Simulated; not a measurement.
# La2O3 (P-3m1): how G0W0 depends on its starting point, part 2 of 2

How much of the starting functional survives in the G0W0 gap of La2O3 (P-3m1)?

G0W0 on several functionals, plane waves, PAW. Known limits of the many-body steps: not at the basis limit; f levels unsure; no spin-orbit coupling.

So far. Step 2 (G0W0 on PBE): The gap on the mesh goes from 3.84 eV to 5.37 eV, a correction of +1.53 eV. Between the two edge states, bare exchange in place of the xc potential would open the gap by 10.42 eV, and correlation takes back 8.90 eV.

In doubt: masses and optical values from hybrid runs of this build are listed as unsure (steps 3, 4), which bears on the screening that GW takes from such a start.

## Step 3: G0W0 on HSE06

One-shot GW remembers its start. Another functional's orbitals and levels show by how much.

This step: G0W0 on HSE06, plane waves, PAW.

File input.yaml:

```yaml
crystal:
  lattice:
    - [3.930777878, 0.0, 0.0]
    - [-1.965388939, 3.404153499, 0.0]
    - [0.0, 0.0, 6.11195352]
  atoms:
    - { symbol: La, position: [0.66666667, 0.33333333, 0.75376432] }
    - { symbol: La, position: [0.33333333, 0.66666667, 0.24623568] }
    - { symbol: O, position: [0.66666667, 0.33333333, 0.35410935] }
    - { symbol: O, position: [0.33333333, 0.66666667, 0.64589065] }
    - { symbol: O, position: [0.0, 0.0, 0.0] }
kpoints:
  mp_grid: { grid: [6, 6, 4] }
hamiltonian:
  xc: hse06
scf:
  occupations: { method: fixed }
gw:
  n_empty_bands: 244
  ecut_chi: 120
  qp_bands: [v2, c2]
  qp_kpoints: band_edges
  screening: { model: contour_deformation }
```

Launch:

```console
$ dft run input.yaml --threads 3 --pin off --max-ram 64512MiB --backend cuda --events-out ev --progress --plain --runs-dir out --devices 1 --max-vram 24GiB  # rebuilt from the run's record
```

Numbers of over 12 decimals in the logs are rounded to 6 here.

The log of the run:

```text
GPUs: using 1 of 1 available (devices: 1).
[...]
davidson cushion auto → on  (no smearing: the cushion is to keep the highest requested band from converging to the state above it; pin scf.eigensolver.cushion to override)
[...]
GPU FFT provider: cuFFT
GPU libraries: cuBLAS 13.8.2, cuFFT 12.4.0, cuSOLVER 12.3.4
Crystal: 5 atoms, lattice volume = 81.784 Å³
Basis set: ecut = 420 eV, 1641 PW (Γ)
Bands: 25, of which v1, the nominal top of the filled ones, is band 20 counted from 1 (19 counted from 0)
Symmetry: 12 space group operations
[...]
k-points: 24 of 144
[...]
GPU buffer pool allocated for 32805 grid points (all kernels)
[...]
SCF iter   1: F=—  HF=-14212.057639 eV  |F-HF|=—  |Δ(HF+E_count)|=         —  Δρ=2.17e-3  dr2=3.75e-3  ethr=1.77e-3  ⟨swp⟩=6.0  Hψ=3314  notcnv=0
[...]
SCF iter   3: F=-14212.061213 eV  HF=-14212.060969 eV  |F-HF|=2.44e-4  |Δ(HF+E_count)|=   4.50e-4  Δρ=9.25e-4  dr2=3.86e-4  ethr=8.57e-7  ⟨swp⟩=6.6  Hψ=3555  notcnv=0  defer=32
eigensolver tolerance schedule calibrated: the retry pair's looser diagonalisation under-reported the residual by θ = 0.11 (0.11/decade); ethr = c·dr2/N_el runs at the constant in force after the calibration composes with the one it found (an armed cap, an earlier calibration), c = 8.7e-2
SCF 1 stopped early in 3 iterations: F = -14212.061213 eV  dr2 = 3.86e-4
[...]
GPU FFT provider: cuFFT
GPU libraries: cuBLAS 13.8.2, cuFFT 12.4.0, cuSOLVER 12.3.4
[...]
GPU buffer pool allocated for 32805 grid points (all kernels)
[...]
Free energy (F): -14220.592475 eV
Frozen-core exchange: fock
[...]
Internal energy: -14220.592475 eV  (E = F + TS)
E sigma→0 (E₀):  -14220.592475 eV
Fermi energy:    8.770933 eV
[...]
--- Band table (eV; the first three rows and the last of 24) ---
  k-point 0: bands = [... 16 lower, 6.9693, 8.3713, 8.3713, 8.6678, 14.8396, 15.0021]
  k-point 1: bands = [... 16 lower, 7.3712, 8.3540, 8.4175, 8.4175, 15.1371, 15.1847]
  k-point 2: bands = [... 16 lower, 7.7189, 7.9260, 8.4696, 8.4696, 15.4022, 15.4022]
  k-point 23: bands = [... 16 lower, 8.1352, 8.4646, 8.4646, 8.5317, 14.6460, 15.4086]
  guard bands above this table: 3 of the run's 25 bands. The solve was not asked for them (output.publish_guard_bands: true or output.eigenvalues: true publishes all)
[...]
0    19      8.3713   -24.5069     3.9591   -20.6447  0.7789     8.4681     8.4682  root
     0    20      8.6678   -25.0189     3.9851   -21.1838  0.7811     8.8175     8.8178  root
     0    21     14.8396    -7.1887    -4.3673   -12.1799  0.8483    15.4663    15.4635  root
     0    22     15.0021    -7.9813    -4.5023   -13.1506  0.8409    15.6725    15.6692  root
     1    19      8.4175   -24.6414     3.9607   -20.7862  0.7789     8.5229     8.5231  root
     1    20      8.4175   -24.6414     3.9607   -20.7862  0.7789     8.5229     8.5231  root
     1    21     15.1371    -8.2771    -4.6945   -13.8789  0.8406    16.0510    16.0444  root
     1    22     15.1847    -8.5449    -4.6185   -13.9556  0.8373    15.9819    15.9769  root
[...]
23    19      8.4646   -24.9275     3.9689   -21.0639  0.7795     8.5698     8.5699  root
    23    20      8.5317   -25.6435     3.9274   -21.8615  0.7876     8.6769     8.6771  root
    23    21     14.6460    -8.7292    -4.0773   -13.5131  0.8391    15.3561    15.3526  root
    23    22     15.4086    -8.4629    -4.6592   -13.9074  0.8352    16.1990    16.1939  root
```

The job ended after 68 s (1 × NVIDIA H100 80GB HBM3 (shared by 3 runs) with 3 threads of AMD EPYC 7R13 (Zen 3), shared host; peak memory 2.1 GiB).

Numbers from this step:

```yaml
bands_summed: 264
rpa_eps_infinity_on_this_mesh_eigenvalues: 3.624, 3.706, 3.706
plane_waves_in_the_screening_matrix: 251
q_points_in_the_mesh: 144
g0w0_gap_on_the_mesh: 5.640 eV
k_of_the_valence_top: 0, -0.5, -0.5
k_of_the_conduction_bottom: 0.3333, 0.3333, 0
starting_gap_on_the_mesh: 5.285 eV
z_at_the_valence_top: 0.7810
z_at_the_conduction_bottom: 0.8453
least_direct_g0w0_gap_on_the_computed_points: 5.766 eV
```

Against the run with 6×6×4 mesh, 244 empty bands, screening to 120 eV on PBE, the gap moves by +0.27 eV, while the start moved by +1.44 eV.

## Step 4: G0W0 on PBE0

This step: G0W0 on PBE0, plane waves, PAW.

input.yaml: that of step 3 with these lines changed.

```diff
@@ -14,3 +14,3 @@
 hamiltonian:
-  xc: hse06
+  xc: pbe0
 scf:
```

The log of the run:

```text
GPUs: using 1 of 1 available (devices: 1).
[...]
GPU FFT provider: cuFFT
GPU libraries: cuBLAS 13.8.2, cuFFT 12.4.0, cuSOLVER 12.3.4
Crystal: 5 atoms, lattice volume = 81.784 Å³
Basis set: ecut = 420 eV, 1641 PW (Γ)
Bands: 25, of which v1, the nominal top of the filled ones, is band 20 counted from 1 (19 counted from 0)
Symmetry: 12 space group operations
[...]
k-points: 24 of 144
[...]
1    21     15.4878    -8.1109    -4.5199   -13.2675  0.8502    16.1272    16.1245  root
     1    22     15.5604    -8.4925    -4.4790   -13.4963  0.8464    16.0870    16.0851  root
[...]
23    19      8.0752   -24.9371     3.8362   -21.4693  0.7912     8.4425     8.4436  root
    23    20      8.1439   -25.6543     3.8044   -22.2649  0.7983     8.5577     8.5590  root
    23    21     15.0055    -8.6765    -3.9542   -13.0731  0.8481    15.4492    15.4480  root
    23    22     15.7824    -8.3903    -4.5124   -13.4214  0.8447    16.3030    16.3011  root
[key lines of the parts left out:]
Free energy (F): -14218.678382 eV
Fermi energy:    8.382897 eV
```

It took 62 s on 1 × NVIDIA H100 80GB HBM3 (shared by 3 runs) with 3 threads; peak memory 2.1 GiB.

This step gave:

```yaml
bands_summed: 264
rpa_eps_infinity_on_this_mesh_eigenvalues: 3.443, 3.521, 3.521
plane_waves_in_the_screening_matrix: 251
g0w0_gap_on_the_mesh: 5.855 eV
k_of_the_valence_top: 0, -0.5, -0.5
k_of_the_conduction_bottom: 0.3333, 0.3333, 0
starting_gap_on_the_mesh: 6.028 eV
least_direct_g0w0_gap_on_the_computed_points: 5.977 eV
```

Against the run with 6×6×4 mesh, 244 empty bands, screening to 120 eV on HSE06, the gap moves by +0.22 eV, while the start moved by +0.74 eV.

## Step 5: Side by side

All on the 6×6×4 mesh with 244 empty bands and screening to 120 eV. Times are wall times on 1 × NVIDIA H100 80GB HBM3 (shared by 3 runs) with 3 threads of AMD EPYC 7R13 (Zen 3), shared host, good to a factor of about two.

```tsv
start	starting gap (eV)	shift (eV)	G0W0 gap (eV)	RPA ε∞ (harmonic mean)	Z (valence, conduction)	time
PBE	3.84	+1.53	5.37	4.58	0.74, 0.81	31 s
HSE06	5.29	+0.35	5.64	3.68	0.78, 0.85	68 s
PBE0	6.03	−0.17	5.86	3.49	0.79, 0.85	62 s
```

The parts of the quasiparticle energy at the two band edges (eV; QP = start + Σx + Σc − Vxc):

```tsv
run	edge	start	Σx	Σc	Vxc	Z	QP
PBE	valence top	9.71	-25.14	4.32	-20.35	0.74	9.24
PBE	conduction bottom	13.57	-9.21	-4.58	-14.84	0.81	14.62
HSE06	valence top	8.77	-25.19	3.95	-21.36	0.78	8.90
HSE06	conduction bottom	14.06	-7.74	-3.89	-12.11	0.85	14.54
PBE0	valence top	8.38	-25.19	3.82	-21.77	0.79	8.78
PBE0	conduction bottom	14.41	-7.71	-3.78	-11.71	0.85	14.63
```

For a hybrid start, Vxc holds its share of exact exchange.

## Step 6: What came out

| Quantity | Value |
| --- | --- |
| G0W0@PBE | 5.37 eV (start 3.84 eV) |
| G0W0@HSE06 | 5.64 eV (start 5.29 eV) |
| G0W0@PBE0 | 5.86 eV (start 6.03 eV) |
| known limits | not at the basis limit; f levels unsure; no spin-orbit coupling |

In words: The starting gaps span 2.19 eV and the G0W0 gaps 0.48 eV. Between PBE and PBE0, 0.48 eV of the 2.19 eV survives, 22 %. PBE0 screens less than PBE (ε∞ 3.49 against 4.58). Of the 0.48 eV by which its G0W0 gap is higher, the correlation part gives +1.29 eV, and exchange with the one-particle terms, which follow the orbitals, −0.81 eV. On PBE0 the correction is negative: that start lies above its own G0W0 value. The smallest correction, −0.17 eV, is on PBE0, the start nearest to reproducing itself. Bands and cutoff are finite, so the gap is not at the basis limit. The miss can reach some tenths of an eV and take either sign; the mesh is an error of its own. Empty 4f levels lie among the conduction bands. Their place in the start is unsure; it enters the screening, and the edge itself where they lie low. The many-body steps are scalar-relativistic: spin-orbit coupling is not in them.

[Paths, hosts, dates, memory and timing lines, banners, echoed tables and standing remarks are left out of the program output.]

[Logs are printed without paths, hosts, clocks, repeated set-up lines and the standing remarks that a program may print on its own settings, such as how far it seeks lower states.]

[Runs of the session that timed out or met a known fault of the program may be left out.]

[Cells called generated may have been cut or substituted from an entry of the Crystallography Open Database or the Materials Project.]

[Hosts, paths, dates, database ids (printed as entryN), source tags and the programs' standing remarks are cut or masked in the printed files.]
